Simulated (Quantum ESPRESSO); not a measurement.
# Bands by layer and vacuum level of bilayer TlF, part 3 of 3

Aim: the bands that angle-resolved photoemission would see on bilayer TlF, and the vacuum level.

Quantum ESPRESSO 7.5; DFT, PBE, plane waves, ultrasoft GBRV pseudopotentials, scalar-relativistic (the session's first sound run).

So far. Step 2 (The crystal that the slab is cut from): At this level the gap is 2.05 eV on the k-mesh of the self-consistent run, which can miss the band edges. Step 3 (Relaxation): Moves this large partly reflect the lattice, which isn't this functional's own: the parent crystal stands at 1.2 GPa.

## Step 13: Projected DOS and spectra (continued)

This run's widths, added to any smearing of the DOS itself: Gaussian 0.15 eV, Lorentzian 0.1 eV plus 0.05 an eV of depth. The intensity by binding energy, zero at the valence-band maximum; values in % of the maximum within 13 eV:

```tsv
binding energy (eV)	21.2 eV	150 eV	400 eV	1486.7 eV	5414.7 eV
-1	0.519	0.583	0.366	0.114	0.119
0	6.61	6.50	3.48	0.478	0.662
1	16.6	16.2	8.50	1.01	1.37
2	66.4	66.7	30.4	1.62	0.909
3	22.1	21.4	10.1	0.796	0.691
4	10.9	10.1	6.37	1.34	2.03
5	7.15	6.87	4.87	1.35	1.95
6	0.722	1.25	1.29	0.903	0.938
7	0.321	1.42	1.91	1.71	1.72
8	0.191	3.40	5.12	4.98	4.98
9	-	30.7	47.9	47.8	47.8
10	-	14.8	23.0	22.9	22.9
11	-	2.48	3.78	3.64	3.64
12	-	1.06	1.58	1.42	1.41
13	-	0.665	0.961	0.762	0.749
14	-	0.528	0.742	0.490	0.472
15	-	0.508	0.699	0.359	0.335
16	-	0.581	0.789	0.300	0.263
17	-	0.793	1.07	0.294	0.236
18	-	1.33	1.79	0.367	0.258
19	-	3.00	4.03	0.668	0.409
20	-	11.7	15.7	2.34	1.30
21	-	22.0	29.5	4.30	2.35
```

Spectra as before, but with a recipe of its own (widths, and in some runs the light), which changes peak heights and what is resolved: Gaussian 0.15 eV, Lorentzian 0.1 eV plus 0.05 times the binding energy, unpolarised light, analyser at 90°, emission 75° from the normal, Fermi edge at 300 K; some photon energies differ too.

Side by side:

```tsv
quantity	this run	base run	difference
gap from the DOS mesh (eV)	2.841	3.631	-0.790
```

One result that differs is the gap from the DOS mesh, 2.84 eV against 3.63 eV.

## Step 14: Before relaxation: bands

The input, bands.in:

```
&control
  calculation = 'bands'
  prefix = 'pes'
  outdir = './tmp'
  pseudo_dir = './pp'
  verbosity = 'high'
/
&system
  ibrav = 0
  nat = 4
  ntyp = 2
  ecutwfc = 40.0
  ecutrho = 200.0
  occupations = 'smearing'
  nbnd = 28
  smearing = 'fd'
  degauss = 0.00147
/
&electrons
  conv_thr = 2.4e-08
  mixing_beta = 0.3
  electron_maxstep = 120
  mixing_mode = 'local-TF'
  diago_full_acc = .true.
/
ATOMIC_SPECIES
Tl 204.3800 tl_pbe_v1.2.uspp.F.UPF
F 18.9984 f_pbe_v1.4.uspp.F.UPF
CELL_PARAMETERS angstrom
 3.804000000 0.000000000 0.000000000
 0.000000000 3.804000000 0.000000000
 0.000000000 0.000000000 18.060000000
ATOMIC_POSITIONS crystal
Tl 0.000000000 0.000000000 0.584717608
F 0.500000000 0.500000000 0.584717608
Tl 0.500000000 0.500000000 0.415282392
F 0.000000000 0.000000000 0.415282392
K_POINTS crystal
48
 0.50000000 0.50000000 0.00000000 1
 0.47500000 0.47500000 0.00000000 1
 0.45000000 0.45000000 0.00000000 1
 0.42500000 0.42500000 0.00000000 1
 0.40000000 0.40000000 0.00000000 1
 0.37500000 0.37500000 0.00000000 1
 ! [... 40 more points ...]
 0.50000000 0.42857143 0.00000000 1
 0.50000000 0.46428571 0.00000000 1
```

Run with:

```console
$ OMP_NUM_THREADS=1 mpirun -n 4 pw.x -nk 4 -in bands.in > bands.out
```

It took 21 s on 4 MPI ranks of Intel Xeon 6975P-C (Granite Rapids), shared host.

A(k,E), total over k along the path and E. Zero: valence-band maximum.

Ten even steps from '0' (0.06 eV⁻¹) to '9' (5.44 eV⁻¹), each cell a mean:
```
543212542222222232200000012345
554344322100001134211112344455
445421001122222111233333111344
001233222221112211000000023210
000012221111111113210001331000
000000001122222211233233100000
000000000000000000001210000000
000000000000000000000000000000
000000000000000000000000000000
000000000000000000000000000000
000000000000000000012211000000
000001100000000000233233310000
001233332000000013210000133100
234211113321111332111110012432
333333333455446656677776443333
554334556679997654322223555455
865433211112221100000000012468
234321101122222100000000002432
001233222211111221100001233100
000001122211111222333333210000
000000000000000000000000000000
000000000000000000000000000000
```
Columns: k along the path (Å⁻¹) from 0 to 2.82; rows upwards: E (eV) from -6.15 to 6.14.

Peaks of A(k,E) at the labelled points: for each region the eleven nearest the zero at most, each over 6 % of that point's highest, and the highest may be left out; weight and spread sum the levels within three half widths or 0.3 eV, so near peaks share levels. Peaks of the spectral function, the first 40 of 53 rows:

```tsv
point	weight on	E (eV)	A (1/eV)	weight near the peak	rms spread of levels (eV)
M	total	-3.01	5.418	6	0.23
M	total	-2.75	4.762	6	0.23
M	total	-1.73	3.452	2	0
M	total	4.87	3.545	2	0
M	total	5.55	3.909	4	0.245
M	total	6.01	3.743	4	0.245
M	top	-3.01	2.483	2.654	0.225
M	top	-1.73	1.546	0.899	0
M	top	4.87	1.219	0.685	0
M	top	5.55	1.3	1.55	0.24
M	top	6.03	1.65	1.55	0.24
M	middle	-3.21	0.263	0.458	0.241
M	middle	-2.71	0.538	0.458	0.241
M	middle	-1.73	0.187	0.101	0
M	middle	4.87	0.895	0.508	0
M	middle	5.53	1.091	0.713	0.155
Γ	total	-4.51	1.754	1	0
Γ	total	-3.61	1.939	1	0
Γ	total	-2.49	7.675	6	0.229
Γ	total	-1.93	2.489	3	0.252
Γ	total	3.05	1.716	1	0
Γ	total	3.97	1.809	1	0
Γ	total	4.71	1.798	1	0
Γ	total	5.93	2.02	2	0.191
Γ	top	-4.51	0.633	0.352	0
Γ	top	-3.61	0.858	0.443	0
Γ	top	-2.49	3.609	2.79	0.222
Γ	top	-1.95	1.109	2.79	0.222
Γ	top	3.05	0.611	0.359	0
Γ	top	3.97	0.656	0.385	0
Γ	middle	-4.51	0.366	0.225	0
Γ	middle	-3.61	0.14	0.071	0
Γ	middle	-2.51	0.254	0.154	0.042
Γ	middle	-1.91	0.14	0.1	0.244
Γ	middle	3.05	0.36	0.22	0
Γ	middle	3.95	0.183	0.102	0
Γ	middle	4.69	0.061	0.025	0
Γ	middle	5.93	0.135	0.135	0.191
X	total	-4.85	3.226	2	0
X	total	-2.05	5.245	4	0.095
```

Levels are drawn here with a half width of 0.2 eV, so heights of A(k,E) don't compare between steps with other widths.

## Step 15: What came out

```json
{
 "ionisation potential": "5.69 eV",
 "electron affinity (Kohn–Sham)": "2.06 eV",
 "Tl 5d centre of the filled part above −10 eV, from the plotted curve, layer 1": "-8.62 eV"
}
```

**Reading.** The valence top of bilayer TlF lies 5.69 eV below the vacuum and the lowest empty level 2.06 eV without spin–orbit coupling (5.73 and 2.26 eV with it). The gap on the path is nearly direct (the least direct gap, at X, is within 0.03 eV). The scalar-relativistic gap is 1.58 eV wider than in the crystal as given, the usual direction, since the bands that disperse along the stacking narrow in few sheets; relaxation of the sheet may add to it. At 1486.7 eV the valence spectrum has its highest listed peak within 13 eV at 8.7 eV (Tl 5d). The shell named is the one with most of the intensity, cross sections included, not always the one with most states there. With the starting positions, the gap moves from 3.63 to 2.84 eV. The in-plane lattice is the parent's, not this functional's own, and band edges are sensitive to such strain. Where the k-mesh misses a band edge that the path finds, ionisation potential and affinity are moved to the path's edges (step: unrelaxed potential). Semilocal functionals put filled localised shells such as Tl 5d too near the top of the filled states. The affinity uses the Kohn–Sham gap, which is too small, so the true affinity is lower and the true ionisation potential usually higher.

[Logs are printed without paths, hosts, clocks, repeated set-up lines and the standing remarks that a program may print on its own settings, such as how far it seeks lower states.]

[Hosts, paths, dates, database ids (printed as entryN), source tags and the programs' standing remarks are cut or masked in the printed files.]

[Maps of the electrostatic potential energy from the unnamed code leave out the sawtooth potential of an applied field or a dipole correction, so their vacuum need not be flat; work functions include it.]
